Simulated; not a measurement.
# V_Ga-H in GaN (P6_3mc), charge −1, part 2 of 2

Wanted: the geometry of V_Ga-H at charge −1 in GaN (P6_3mc), and the states that it brings. We take a cell of 72 host atoms with 1 Ga taken out and 1 H put in.

Plane-wave PAW DFT, r2SCAN; relaxation and single points of a defect supercell at fixed charge in a uniform background.

So far. Step 2 (Geometry, r2SCAN): Neighbours of the added atoms: H72: N42 1.03, Ga41 2.44, Ga40 2.48 Å.

**3. Single point**

Level of this step: plane-wave PAW DFT, r2SCAN; single point of a charged defect supercell on the structure relaxed with r2SCAN; PAW set soft_1.

Defect states can disperse in a cell of this size, so the energy is taken again at a 2×2×2 shifted mesh, on the relaxed structure. This run also reports how far each state near the gap is spread, and the spin density at the nuclei.

The sampling is now a 2×2×2 shifted mesh.

Input file qm1_M1.point/input.yaml:

```yaml
crystal:
  checkpoint: "../qm1_M1.relax.run"
  host: checkpoint
total_charge: -1
basis:
  ecutwfc: 500
  xc_grid: 2
hamiltonian:
  xc: r2scan
  pseudopotentials: { kind: paw, paw: { folder: soft_1 } }
kpoints:
  mp_grid: { grid: [2, 2, 2], shift: [0.5, 0.5, 0.5] }
magnetization:
  spin_polarized: true
  initial_magnetization: 1
  spin_locking: { lock_magnetization: hard }
scf:
  occupations: { method: fermi_dirac, width: 0.01 }
  max_iter: 80
output:
  forces: true
  eigenvalues: true
  charged_corrections:
    epsilon: [5.83, 5.83, 6.02]
    static_epsilon: [10.1, 10.1, 11.19]
    defect_position: [0.444444, 0.555556, 0.499553]
  eigenstates: { localisation: true }
  populations: true
  efg: {}
  band_densities: [{ bands: [v1, v1] }, { bands: [c1, c1] }]
  write_density: true
  write_potential: true
  volumetric_format: npy
  elf: true
checkpoint:
  read: "../qm1_M1.relax.run"
  write: "../qm1_M1.point.run"
  compress: false
  write_wavefunctions: false
  write_every: 100000
```

Command:

```
$ dft run input.yaml --threads 4 --pin off --max-ram 15073MiB --backend cpu --events-out ev --progress --plain --runs-dir out
```

Numbers of over 12 decimals in the logs are rounded to 6 here.

Output:

```text
[...]
crystal.checkpoint: the structure is that of <dir>, a `relax` run, at its step 10: its result, under r2scan at a charge of -1 e; 72 atoms read, 0 with a starting moment; crystal.structure_sha256 for this input is
[...]
Crystal: 72 atoms, lattice volume = 818.845 Å³
Basis set: ecut = 500 eV, 20899 PW (Γ), exchange–correlation on 144×144×160 points (8 copies of the dense FFT grid, shifted against one another)
Bands: 391, of which v1, the nominal top of the filled ones, is band 319 counted from 1 (318 counted from 0)
Symmetry: 1 space group operations
[...]
k-points: 4 of 8 (time reversal used)
[...]
Stability of the state it starts from, as read at its close in the collinear treatment: not read, because the mixer in use, unlike msr1, does not test its closes by its own steps (another_mixer); its run was given moments
Starting moments: Σ|m| = 1 μB on 72 of 72 sites; this step starts from the density that it was given
[...]
SCF iter  13: F=-146560.935310 eV  HF=-146560.935310 eV  |F-HF|=5.62e-9  |Δ(HF+E_count)|=   1.68e-8  Δρ=8.42e-7 (↑8.25e-7 ↓8.42e-7)  dr2=1.08e-8  dr2_τ=9.93e-11  dr2_m=2.09e-10  M=1.000 μB ∫|m|=1.208 μB  ethr=1.57e-11  ⟨swp⟩=7.5  Hψ=16109  notcnv=0
SCF 1 converged in 13 iterations: F = -146560.935310 eV  dr2 = 1.08e-8
[...]
this state was not tested for a lower state beside it, because the mixer in use, unlike msr1, does not test its closes by its own steps (another_mixer; see scf.mixing.algorithm and scf.lower_state_search)
SCF converged after 13 iterations
Magnetization: 1.0000 μB (319.0000 up, 318.0000 down)
Absolute magnetization: 1.2092 μB (∫|ρ↑−ρ↓|, with the PAW one-centre terms)
[...]
Per-site moments (μB) at R_I (Å): [(-3.605554672824466e-5, 0.800467), (0.000298763, 0.773546), (0.00118981, 0.800129), [... 69 left out ...]
Free energy (F): -146560.935310 eV
[...]
Internal energy: -146560.935310 eV  (E = F + TS)
E sigma→0 (E₀):  -146560.935310 eV
Fermi energy:    9.876174 (↑ 10.953648, ↓ 9.876174) eV
[...]
--- Forces (eV/Å), atoms counted from 1 ---
  atom   1  Ga     0.00576203     0.00516990     0.00192862
  atom   2  Ga     0.03248065    -0.05768768     0.02965174
  [... 7 atoms left out ...]
  atom  10  Ga    -0.03553778     0.01164023     0.02020247
  atom  11  N     -0.05291117    -0.02149022    -0.00567362
  [... 1 atom left out ...]
  atom  13  Ga     0.00393476     0.00916715     0.00848310
  [... 20 atoms left out ...]
  atom  34  N      0.05914693    -0.02813555    -0.02860568
  [... 1 atom left out ...]
  atom  36  Ga     0.00369456    -0.00328471    -0.00292462
  [... 2 atoms left out ...]
  atom  39  N     -0.05174170     0.01296377     0.05647203
  [... 2 atoms left out ...]
  atom  42  N      0.01431273    -0.05779434     0.03144926
  [... 1 atom left out ...]
  atom  44  Ga    -0.01078812    -0.00208150    -0.00252910
  [... 27 atoms left out ...]
  atom  72  H      0.04518553     0.09747053    -0.01441751
  max |Σ_I F_I| component: 7.66e-3 eV/Å
--- PAW observables at the nuclei: V_zz in 10²¹ V/m², potentials from the cell's mean, atoms counted from 1 ---
  [... 2 lines on atoms farther from the defect left out ...]
  atom   2  Ga V_zz =    -5.747043   η = 0.1340   by run symmetry: allowed
            electrostatic potential = -4135.125766 V   contact ρ = 191345.331576 e/Å³   contact ρ_s (e/Å³): all electrons -0.266176, valence -0.261540
  [... 14 lines on atoms farther from the defect left out ...]
  atom  10  Ga V_zz =    -5.532542   η = 0.2269   by run symmetry: allowed
[...]
atom  11  N  V_zz =    -1.857331   η = 0.2216   by run symmetry: allowed
[...]
atom  13  Ga V_zz =    -6.390849   η = 0.3266   by run symmetry: allowed
[...]
atom  34  N  V_zz =    +3.956051   η = 0.1080   by run symmetry: allowed
[...]
atom  36  Ga V_zz =    -6.427727   η = 0.1790   by run symmetry: allowed
[...]
atom  39  N  V_zz =    -3.429178   η = 0.0418   by run symmetry: allowed
[...]
atom  42  N  V_zz =    +1.870678   η = 0.1003   by run symmetry: allowed
[...]
atom  44  Ga V_zz =    -6.185090   η = 0.0881   by run symmetry: allowed
[...]
atom  72  H  V_zz =    +3.123847   η = 0.0127   by run symmetry: allowed
[...]
F Makov-Payne    = n/a  (the rows are of the electrons' constant alone; dft place-levels tells what screens the charge)
[...]
--- Band table (eV; the first three rows and the last of 8) ---
[...]
[... further k-points left out ...]
--- Löwdin populations: 72 sites ---
  site symbol       q [e]    m [muB]
     0     Ga     12.1601    -0.0003
     1     Ga     12.1594    -0.0090
  [... 7 atoms left out ...]
     9     Ga     12.1678    -0.0124
    10      N      5.8080     0.2284
  [... 1 atom left out ...]
    12     Ga     12.1640    -0.0022
  [... 20 atoms left out ...]
    33      N      5.6715     0.6173
  [... 1 atom left out ...]
    35     Ga     12.1668    -0.0041
  [... 2 atoms left out ...]
    38      N      5.8512     0.0742
  [... 2 atoms left out ...]
    41      N      5.7840     0.0039
  [... 1 atom left out ...]
    43     Ga     12.1736    -0.0023
  [... 27 atoms left out ...]
    71      H      0.6795    -0.0019
  spilling = 0.001853 (of n_electrons = 637.000000)
--- Band densities, each state counted as filled ---
  window                                       electrons  max residual (eV)  cut levels
  bands: [v1, v1]                    1.000000 + 1.000000             2.0e-4           0
  bands: [c1, c1]                    1.000000 + 1.000000             6.2e-5           0
```

It took 7.2 min on 4 threads of Arm Neoverse V2, shared host; peak memory 7.9 GiB.

Reading the cycles: dr2 is the Hartree energy of the density residual (eV), the measure of convergence; HF is the Harris–Foulkes estimate of the energy, which meets the free energy F at convergence.

Under r2SCAN at a 2×2×2 shifted mesh the largest force component on this structure is 0.10 eV/Å.

States next to the filling edge at the first k-point, on the run's own zero (eigenstates.tsv). The participation number counts the atoms that a state is spread over, of 72; bands count from 0.

```csv
spin,band,energy (eV),occupation,participation,largest share on,share
down,312,8.566,1.00,45.4,N32,0.04
down,313,8.597,1.00,37.0,N11,0.06
down,314,8.744,1.00,41.4,N11,0.06
down,315,8.833,1.00,41.9,N39,0.05
down,316,9.107,1.00,9.4,N11,0.25
down,317,9.677,1.00,4.9,N39,0.38
down,318,10.080,0.00,3.8,N34,0.48
down,319,13.083,0.00,68.1,N24,0.02
down,320,13.835,0.00,60.5,N62,0.03
down,321,13.928,0.00,60.4,N35,0.03
down,322,14.126,0.00,63.6,Ga25,0.02
up,313,8.543,1.00,43.4,N32,0.04
up,314,8.583,1.00,40.0,N39,0.06
up,315,8.720,1.00,39.6,N11,0.07
up,316,8.828,1.00,38.8,N11,0.07
up,317,9.032,1.00,7.4,N11,0.34
up,318,9.444,1.00,3.6,N39,0.51
up,319,13.064,0.00,68.2,N24,0.02
up,320,13.813,0.00,60.1,N62,0.02
up,321,13.902,0.00,60.0,N35,0.03
up,322,14.123,0.00,63.5,Ga25,0.02
up,323,14.160,0.00,62.6,Ga69,0.02
```

Under r2SCAN at the first k-point of a 2×2×2 shifted mesh, the highest filled state is spin down, spread over 5 of 72 atoms, and the lowest empty one, 0.40 eV above it, is spin down, spread over 4 of 72 atoms.

Löwdin populations of the atoms near the centre, and their excess over far atoms of the same element, which can also hold differences between inequivalent host sites (the log counts sites from 0):

```csv
atom,distance from the centre (Å),electrons,excess
H72,0.96,0.679,-
N42,1.99,5.784,-0.043
N39,2.04,5.851,0.024
N11,2.08,5.808,-0.019
N34,2.14,5.671,-0.155
Ga13,3.11,12.164,0.005
Ga36,3.14,12.167,0.008
Ga10,3.15,12.168,0.009
```

The largest moments in the atoms' spheres: N34 0.43, N11 0.16, N58 0.08, N39 0.05, N27 0.02, N35 0.01 μB.

Contact couplings A = (2/3) μ0 ge μB gN μN ρs / (2S h), for each element's most abundant magnetic isotope:

```csv
atom,isotope,distance from the centre (Å),contact spin density (e/Å³),A (MHz)
Ga57,69Ga,3.18,-0.757,-120.7
Ga26,69Ga,3.18,-0.568,-90.6
Ga33,69Ga,3.18,-0.549,-87.5
Ga10,69Ga,3.15,-0.453,-72.2
Ga2,69Ga,3.15,-0.266,-42.4
Ga9,69Ga,3.16,-0.256,-40.7
N34,14N,2.14,0.764,36.6
Ga49,69Ga,5.51,-0.108,-17.1
N11,14N,2.08,0.278,13.3
Ga44,69Ga,3.15,-0.0785,-12.5
```

Spin density in the bc plane at fractional x = 0.444, through the centre, with atoms of Ga and N and H within 0.45 Å of it.

Ten even steps from '0' (-0.60 × 1e-2 e/Å³) to '9' (7.91 × 1e-2 e/Å³), each cell a mean:
```
000000000000000000000000000
000000000000000000000000000
000000000000000000000000000
000000000000000000000000000
000000000000001110000000000
000000000000013431000000000
000000000000014831000000000
000000000000028930000000000
000000000000025731000000000
000000000000001110000000000
000000000000000000000000000
000002210012100000000000000
000001100134310000000000000
000000000135310000000000000
000000000012110000000000000
000000000000000000000000000
000000000000000000000000000
000000000000000000000000000
000000110000011100000000000
000001110000011110000000000
000001000000000110000000000
000000000000000000000000000
000000000000000000000000000
000000000000000000000000000
```
Columns run along b (9.5 Å), rows up along c (10.4 Å). Atoms in or near the plane, at fractional coordinates: Ga at (0.22, 0.50), N at (0.22, 0.19), Ga at (0.22, 0.00), N at (0.22, 0.69), N at (0.55, 0.19), Ga at (0.56, 0.00), N at (0.56, 0.70), Ga at (0.89, 0.50), N at (0.89, 0.19), Ga at (0.89, 0.00), N at (0.89, 0.69), H at (0.67, 0.47).

Valence density in the bc plane at fractional x = 0.444, through the centre, with atoms of Ga and N and H within 0.45 Å of it. It is the smooth field of the valence electrons, not physical close to the nuclei.

Ten steps, logarithmic in the rise over the least value, from '0' (0 e/Å³) to '9' (30 e/Å³), each cell a mean:
```
111137862111137862111137862
111112321111113321111112321
111000000111000000111000000
000000000000000000000000000
000000000001011110010000000
111112221111123321111112221
111234542111235542111234542
101135542101135542101135542
000124431000123331000124431
000012221000001110000012221
000125531000000000000025531
111148972100000000001148972
111137852110000001111137852
111112221110000001111112221
111000000110000000011100000
000000000000000000000000000
010000000000000000010000000
111112221111112221111112221
111234542111234542111234542
101135542101135542101135542
000124431000124432000124431
000012221000012221000012221
000024531000024531000024531
111148972111148972111148972
```
Columns run along b (9.5 Å), rows up along c (10.4 Å). Atoms in or near the plane, at fractional coordinates: Ga at (0.22, 0.50), N at (0.22, 0.19), Ga at (0.22, 0.00), N at (0.22, 0.69), N at (0.55, 0.19), Ga at (0.56, 0.00), N at (0.56, 0.70), Ga at (0.89, 0.50), N at (0.89, 0.19), Ga at (0.89, 0.00), N at (0.89, 0.69), H at (0.67, 0.47).

Electrostatic potential energy in the bc plane at fractional x = 0.444, through the centre, with atoms of Ga and N and H within 0.45 Å of it. With pseudopotentials it is smooth inside the atoms' cores, unlike the true potential.

Ten even steps from '0' (-33 eV) to '9' (37 eV), each cell a mean:
```
566559975566559985566559975
666555555666555555666555555
666665556666665556666665556
666666666666666666666666666
555566666555666666555566666
544565556545554455545565556
555540025555540015555541025
655630015655640015655630015
666653246666664456666653246
666655455666676666666655455
666557765666677666666557764
566569985566676666666569985
566559975566666654566559975
666655555666666666666555555
666665566666666666666665556
666666666666666666666666666
555566666555566666555566666
544565556544565555544565556
555541025545541025545541025
655630015655630015655630015
666653246666652246666653246
666655456666655556666655455
666556755666556755666556764
566569985566569985566569985
```
Columns run along b (9.5 Å; values clipped at the 3rd and 97th percentile), rows up along c (10.4 Å). Atoms in or near the plane, at fractional coordinates: Ga at (0.22, 0.50), N at (0.22, 0.19), Ga at (0.22, 0.00), N at (0.22, 0.69), N at (0.55, 0.19), Ga at (0.56, 0.00), N at (0.56, 0.70), Ga at (0.89, 0.50), N at (0.89, 0.19), Ga at (0.89, 0.00), N at (0.89, 0.69), H at (0.67, 0.47).

From the caveats of place-levels on the r2SCAN run of this state at a 2×2×2 shifted mesh, each cut to its opening words:

- charge −1 (1 μB): it parts from the run at its places by a charge that spreads by about 2.7 Å along one vector (1.8 Å or more is wide), by its potential at epsilon [5.83, 5.83, [...]
- charge −1 (1 μB): flagged: stability check not made

**4. Summary of results**

```
charge                                                                 : −1
total moment                                                           : 1.00 μB, locked in the input
energy gained in the first finished relaxation of this state as set up : 2.32 eV, from the start as set up
largest displacement from the places given at the start                : 0.19 Å
atoms nearest to the centre                                            : H 0.96, N 1.99, N 2.04, N 2.08, N 2.14, Ga 3.11, Ga 3.14, Ga 3.15, Ga 3.15, Ga 3.15, Ga 3.16 Å
correction by place-levels, image charge and alignment (r2SCAN)        : 0.50 eV
highest filled state at the first k-point                              : spin down, spread over 5 of 72 atoms
lowest empty state at the first k-point                                : 0.40 eV above it, spin down, spread over 4 of 72 atoms
largest moment in an atom's sphere                                     : 0.43 μB on N34
largest contact hyperfine coupling                                     : -121 MHz (69Ga, Ga57)
```

At charge −1 the cell relaxes by 2.32 eV from its start (a figure that depends in part on that start) in its first finished relaxation; after the last one (r2SCAN) atoms stand up to 0.19 Å from the places given at the start; at the first k-point the highest filled state is spread over 5 of 72 atoms and the lowest empty one lies 0.40 eV above it. place-levels (r2SCAN) holds charge −1 at 1 μB, and puts (0/−1) at 0.80 eV and (−1/−2) at 1.38 eV above the valence top, with a gap of 2.35 eV. The energy fell by 2.322 eV from the randomly displaced start; against the sites as typed, N34 ends farthest off, by 0.19 Å. Against a neutral run at the same places, place-levels reads the difference in charge as wide (2.67 Å where it is widest against the cell, wide from 1.80 Å); the carrier so read can be that of either run. Keep in mind: r2SCAN makes the gap too small and tends to spread out bound carriers.

[Logs are printed without paths, hosts, clocks, repeated set-up lines and the standing remarks that a program may print on its own settings, such as how far it seeks lower states.]

[Hosts, paths, dates, database ids (printed as entryN), source tags and the programs' standing remarks are cut or masked in the printed files.]

[A defect's name tells the site on which it was built; relaxed atoms can leave that site.]

[For some hosts the program warned that the k-mesh of the response run may be too coarse for force constants and the static dielectric constant; such warnings are not shown here.]
